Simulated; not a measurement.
# The self-interstitial Al_i (8-fold void) in Al2O3 (R-3c) at charge +3, part 2 of 2

How does the lattice of Al2O3 (R-3c) respond to Al_i (8-fold void) at charge +3, and which states lie at the filling edge? The model is a cell of 80 host atoms with 1 Al put in.

Plane-wave PAW DFT, PBEsol; relaxation and single points of a defect supercell at fixed charge in a uniform background.

So far: The structure; Relaxation, PBEsol.

### 3. Levels and charges at this geometry

Level of this step: plane-wave PAW DFT, PBEsol; single point of a charged defect supercell on the structure relaxed with PBEsol; PAW set soft_1.

The relaxed structure is kept and the sampling changed to a 2×2×2 shifted mesh. This run also reports how far each state near the gap is spread.

The sampling is now a 2×2×2 shifted mesh.

The input, qp3.point/input.yaml:

```yaml
crystal:
  checkpoint: "../qp3.relax.run"
  host: checkpoint
total_charge: 3
basis:
  ecutwfc: 420
  xc_grid: 2
hamiltonian:
  xc: pbesol
  pseudopotentials: { kind: paw, paw: { folder: soft_1 }, xc_functional: pbe }
kpoints:
  mp_grid: { grid: [2, 2, 2], shift: [0.5, 0.5, 0.5] }
scf:
  occupations: { method: fermi_dirac, width: 0.01 }
  max_iter: 100
output:
  forces: true
  eigenvalues: true
  charged_corrections:
    epsilon: [3.29, 3.29, 3.26]
    static_epsilon: [9.66, 9.66, 11.75]
    defect_position: [0.494839, 0.495925, 0.009237]
  eigenstates: { localisation: true }
  populations: true
  band_densities: [{ bands: [v1, v1] }, { bands: [c1, c1] }]
  write_density: true
  write_potential: true
  volumetric_format: npy
checkpoint:
  read: "../qp3.relax.run"
  write: "../qp3.point.run"
  compress: false
  write_wavefunctions: false
  write_every: 100000
```

Run with:

```sh
dft run input.yaml --threads 4 --pin off --max-ram 7536MiB --backend cpu --events-out ev --progress --plain --runs-dir out
```

Numbers of over 12 decimals in the logs are rounded to 6 here.

Log:

```text
[...]
crystal.checkpoint: the structure is that of <dir>, a `relax` run, at its step 5: its result, under pbesol at a charge of 3 e; 81 atoms read, 0 with a starting moment; crystal.structure_sha256 for this input is
[...]
Crystal: 81 atoms, lattice volume = 684.717 Å³
Basis set: ecut = 420 eV, 13355 PW (Γ), exchange–correlation on 144×144×144 points (8 copies of the dense FFT grid, shifted against one another)
Bands: 273, of which v1, the nominal top of the filled ones, is band 192 counted from 1 (191 counted from 0)
Symmetry: 1 space group operations
[...]
k-points: 4 of 8 (time reversal used)
[...]
SCF iter   6: F=-44386.483390 eV  HF=-44386.483390 eV  |F-HF|=2.35e-9  |Δ(HF+E_count)|=   5.59e-8  Δρ=1.12e-6  dr2=6.97e-9  ethr=2.60e-11  ⟨swp⟩=6.0  Hψ=5856  notcnv=0
SCF 1 converged in 6 iterations: F = -44386.483390 eV  dr2 = 6.97e-9
[...]
SCF converged after 6 iterations
Free energy (F): -44386.483390 eV
[...]
Internal energy: -44386.483390 eV  (E = F + TS)
E sigma→0 (E₀):  -44386.483390 eV
Fermi energy:    10.790104 eV
[...]
--- Forces (eV/Å), atoms counted from 1 ---
  atom   1  Al    -0.00086608    -0.00213885     0.00469367
  atom   2  Al    -0.00195162    -0.00176286    -0.00005445
  [... 7 atoms left out ...]
  atom  10  O     -0.00817044     0.00655785    -0.00691777
  [... 1 atom left out ...]
  atom  12  Al    -0.00352270     0.00186953     0.00596980
  [... 15 atoms left out ...]
  atom  28  O      0.00368642     0.01163203     0.00687007
  [... 7 atoms left out ...]
  atom  36  O      0.01175346     0.00309170    -0.00592133
  [... 10 atoms left out ...]
  atom  47  O     -0.00848476    -0.00655444     0.01105353
  [... 11 atoms left out ...]
  atom  59  O      0.00113038    -0.01125701    -0.00717453
  [... 3 atoms left out ...]
  atom  63  Al    -0.00147043     0.00491335    -0.00351135
  [... 11 atoms left out ...]
  atom  75  O      0.00920282    -0.00637133     0.00772230
  [... 5 atoms left out ...]
  atom  81  Al     0.00021840     0.00063681    -0.00402643
  max |Σ_I F_I| component: 1.59e-7 eV/Å
[...]
F Makov-Payne    = n/a  (the rows are of the electrons' constant alone; dft place-levels tells what screens the charge)
[...]
--- Band table (eV) ---
[...]
[... further k-points left out ...]
--- Löwdin populations: 81 sites ---
  site symbol       q [e]
     0     Al      1.7162
     1     Al      1.7101
  [... 7 atoms left out ...]
     9      O      6.7284
  [... 1 atom left out ...]
    11     Al      1.7403
  [... 15 atoms left out ...]
    27      O      6.7284
  [... 7 atoms left out ...]
    35      O      6.7284
  [... 10 atoms left out ...]
    46      O      6.7284
  [... 11 atoms left out ...]
    58      O      6.7284
  [... 3 atoms left out ...]
    62     Al      1.7403
  [... 11 atoms left out ...]
    74      O      6.7284
  [... 5 atoms left out ...]
    80     Al      1.7717
  spilling = 0.007826 (of n_electrons = 384.000000)
--- Band densities, each state counted as filled ---
  window                                       electrons  max residual (eV)  cut levels
  bands: [v1, v1]                               2.000000             3.0e-9           1
  bands: [c1, c1]                               2.000000             8.3e-5           0
```

It took 71 s on 4 threads of Arm Neoverse V1, shared host; peak memory 3.4 GiB; 4.5 min of CPU time.

Under PBEsol at a 2×2×2 shifted mesh the largest force component on this structure is 0.02 eV/Å.

From eigenstates.tsv, first k-point; energies on the run's zero. The participation number counts the atoms that a state is spread over, of 81; bands count from 0.

| spin | band | energy (eV) | occupation | participation | largest share on | share |
| --- | --- | --- | --- | --- | --- | --- |
| both | 186 | 7.461 | 2.00 | 31.3 | O37 | 0.09 |
| both | 187 | 7.464 | 2.00 | 34.2 | O58 | 0.05 |
| both | 188 | 7.527 | 2.00 | 24.1 | O7 | 0.11 |
| both | 189 | 7.527 | 2.00 | 24.1 | O30 | 0.09 |
| both | 190 | 7.662 | 2.00 | 36.8 | O7 | 0.05 |
| both | 191 | 7.662 | 2.00 | 36.8 | O30 | 0.05 |
| both | 192 | 13.911 | 0.00 | 77.7 | O10 | 0.02 |
| both | 193 | 15.373 | 0.00 | 77.0 | O28 | 0.02 |
| both | 194 | 16.104 | 0.00 | 49.8 | Al63 | 0.05 |
| both | 195 | 16.537 | 0.00 | 64.3 | Al12 | 0.03 |
| both | 196 | 16.579 | 0.00 | 48.9 | O28 | 0.05 |

Under PBEsol at the first k-point of a 2×2×2 shifted mesh, the highest filled state is spread over 37 of 81 atoms, and the lowest empty one, 6.25 eV above it, is spread over 78 of 81 atoms.

Valence electrons by atom (Löwdin), nearest atoms first, with the excess over far atoms of the same element, which can also hold differences between inequivalent host sites (the log counts sites from 0):

```csv
atom,distance from the centre (Å),electrons,excess
Al81,0.08,1.772,0.056
O47,1.81,6.728,-0.034
O10,1.82,6.728,-0.034
O28,1.86,6.728,-0.034
O59,1.87,6.728,-0.034
O75,1.92,6.728,-0.034
O36,1.92,6.728,-0.034
Al63,2.31,1.740,0.025
```

Smooth density of the highest filled band in the ac plane at fractional y = 0.496, through the centre, with atoms of O and Al within 0.45 Å of it.

Ten steps, logarithmic in the rise over the least value, from '0' (0.000 Å⁻³) to '9' (0.059 Å⁻³), each cell a mean:
```
00023320000000000012100000110
21024664200000000013542000122
32113677520000000002564100123
33210246531000000000144200012
12210002320000000000001100000
00100000000000000000000000000
00001222100011000001221000000
21002466410011110002454200112
32101489841001111002478631012
22100258973100111000257752001
01100012454200000000012442100
00011000022100000011000121100
00012310001000000023310000000
00013664200000000025774200011
21002688520001110014899520012
22100267641000111001478631012
11100013431000011000134431001
00000000110000000000001110000
00000000000000000001210000121
31000122100000000002453100234
43100135520000000001467631124
33210024652000000000246763112
12110001332100000000012453100
00011000000000000000000122100
```
Columns run along a (10.3 Å), rows up along c (10.3 Å). Atoms in or near the plane, at fractional coordinates: O at (0.30, 0.12), O at (0.27, 0.62), O at (0.22, 0.37), O at (0.21, 0.88), O at (0.79, 0.12), O at (0.77, 0.63), O at (0.73, 0.38), O at (0.70, 0.88), Al at (0.50, 0.00).

Smooth density of the lowest empty band in the ac plane at fractional y = 0.496, through the centre, with atoms of O and Al within 0.45 Å of it.

Ten steps, logarithmic in the rise over the least value, from '_' (0.02 × 1e-2 Å⁻³) to '@' (4.47 × 1e-2 Å⁻³), each cell a mean:
```
------....::::--++++****####++======::====--==++++========
----::..::**##**--++**######**++====::##@@##--==++++==--==
------::..++%%%%++::++******++++++++--++@@@@**::++++==--::
::::::--::::++##**..--++++++==----====--==**++..==++++--::
::..::------::::::__::==++++==--::--==++==----::====++==--
::::::::::------::::::--====++==------======++++++====----
::----::..__..::------::::::==++++==--__..::--++++==--::::
..::----....==++::::----::..::==++++==..++##**----==--::..
::::----::..**####--..::::::::--======::++%%@@##::::----::
----------::--####**....::--------======::++%%##==..------
============::--++==....------============::--==--..----==
============----::::::--------======----------------======
====----..::::::--============------....::..::========++==
====--::..++**++::==========------::__--****--::--========
--------..++%%%%**::======----::::::....**##**--::--------
::::--==--::**%%##----++++==--::::::--::::++**==__::----::
::::--==++==--====::::==++++==--::::------::::..__..----::
::----==++++++==--::::--====++====------------::::::::::::
::--==============++==--::::--==++==--......::------::....
..--==++==::::==----====--..::==++++==..--++++::::--::....
..::--++++--==##%%**--======--==++++++--==%%%%**::::::::::
------==++++--##@@@@++--==++++********++--**%%%%++..::----
--======++++==--##%%**::====++**######**++--==**==....----
====------======----::==++++==++****++========--::::::----
```
Columns run along a (10.3 Å), rows up along c (10.3 Å). Atoms in or near the plane, at fractional coordinates: O at (0.30, 0.12), O at (0.27, 0.62), O at (0.22, 0.37), O at (0.21, 0.88), O at (0.79, 0.12), O at (0.77, 0.63), O at (0.73, 0.38), O at (0.70, 0.88), Al at (0.50, 0.00).

Valence density in the ac plane at fractional y = 0.496, through the centre, with atoms of O and Al within 0.45 Å of it. It is the smooth field of the valence electrons, not physical close to the nuclei.

Values in e/Å³, 13 rows by 16 columns, each cell a mean:
```
0.1 0.2 1.1 1.9 0.5 0.2 0.3 0.2 0.1 0.3 1.3 2.1 0.5 0.2 0.2 0.1
0.2 0.1 0.8 4.5 2.9 0.4 0.2 0.4 0.4 0.2 0.7 3.5 2.1 0.3 0.2 0.3
0.3 0.2 0.1 0.5 1.0 0.4 0.2 0.3 0.3 0.2 0.1 0.4 0.6 0.3 0.2 0.3
0.3 0.2 0.3 0.6 0.4 0.1 0.2 0.3 0.3 0.2 0.3 0.7 0.4 0.1 0.2 0.3
0.4 0.2 0.4 2.6 4.1 0.7 0.1 0.3 0.4 0.2 0.4 2.5 4.6 0.9 0.1 0.3
0.1 0.2 0.2 0.8 3.2 1.7 0.2 0.1 0.2 0.2 0.2 0.6 2.8 1.7 0.2 0.1
0.0 0.1 0.5 0.5 0.3 0.4 0.2 0.1 0.0 0.1 0.5 0.6 0.3 0.4 0.2 0.1
0.1 0.1 0.8 3.8 2.0 0.3 0.1 0.2 0.1 0.1 0.7 3.8 2.4 0.4 0.1 0.2
0.3 0.1 0.2 1.8 2.9 0.7 0.2 0.3 0.4 0.2 0.2 1.4 2.7 0.7 0.2 0.3
0.3 0.2 0.1 0.2 0.4 0.3 0.2 0.2 0.2 0.2 0.1 0.2 0.3 0.2 0.2 0.2
0.4 0.2 0.2 0.8 1.2 0.3 0.2 0.4 0.5 0.2 0.3 1.4 1.9 0.4 0.1 0.3
0.3 0.2 0.2 1.0 4.6 2.4 0.3 0.3 0.5 0.3 0.2 1.3 5.3 2.5 0.2 0.1
0.1 0.2 0.3 0.3 0.9 1.4 0.5 0.1 0.1 0.3 0.3 0.3 0.7 1.1 0.3 0.1
```
Columns run along a (10.3 Å), rows up along c (10.3 Å). Atoms in or near the plane, at fractional coordinates: O at (0.30, 0.12), O at (0.27, 0.62), O at (0.22, 0.37), O at (0.21, 0.88), O at (0.79, 0.12), O at (0.77, 0.63), O at (0.73, 0.38), O at (0.70, 0.88), Al at (0.50, 0.00).

From the caveats of place-levels on the PBEsol run of this state at a 2×2×2 shifted mesh, each cut to its opening words:

- charge +3: it parts from the run at its places by a charge that spreads by about 2.9 Å along one vector (1.4 Å or more is wide), by its potential at epsilon [3.29, 3.29, [...]
- charge +3: its displacements don't fall off away from the defect: farther atoms stand 0.031 Å off the host's places

### 4. Summary of results

```json
{
 "charge": "+3",
 "total moment": "none, the run has no spin polarisation",
 "energy gained in the first finished relaxation of this state as set up": "11.40 eV, from the start as set up",
 "largest displacement from the places given at the start": "0.39 Å",
 "neighbours of Al81": "O 1.87, O 1.87, O 1.87, O 1.87, O 1.87, O 1.87 Å",
 "highest filled state at the first k-point": "spread over 37 of 81 atoms",
 "lowest empty state at the first k-point": "6.25 eV above it, spread over 78 of 81 atoms"
}
```

What this shows: At charge +3 the cell relaxes by 11.40 eV from its start (a figure that depends in part on that start) in its first finished relaxation; after the last one (PBEsol) atoms stand up to 0.39 Å from the places given at the start; at the first k-point the highest filled state is spread over 37 of 81 atoms and the lowest empty one lies 6.25 eV above it. place-levels (PBEsol) holds charge +3 at 0 μB, and puts (+3/+2) at 5.86 eV (no change of the lowest state) above the valence top, with a gap of 6.04 eV. The energy fell by 11.401 eV from the randomly displaced start; against the sites as typed, Al12 ends farthest off, by 0.39 Å, once the mean shift is taken out. Against a neutral run at the same places, place-levels reads the difference in charge as wide (2.94 Å where it is widest against the cell, wide from 1.36 Å); the carrier so read can be that of either run. Keep in mind: PBEsol makes the gap too small and tends to spread out bound carriers.

[Logs are printed without paths, hosts, clocks, repeated set-up lines and the standing remarks that a program may print on its own settings, such as how far it seeks lower states.]

[Hosts, paths, dates, database ids (printed as entryN), source tags and the programs' standing remarks are cut or masked in the printed files.]

[A defect's name tells the site on which it was built; relaxed atoms can leave that site.]

[For some hosts the program warned that the k-mesh of the response run may be too coarse for force constants and the static dielectric constant; such warnings are not shown here.]
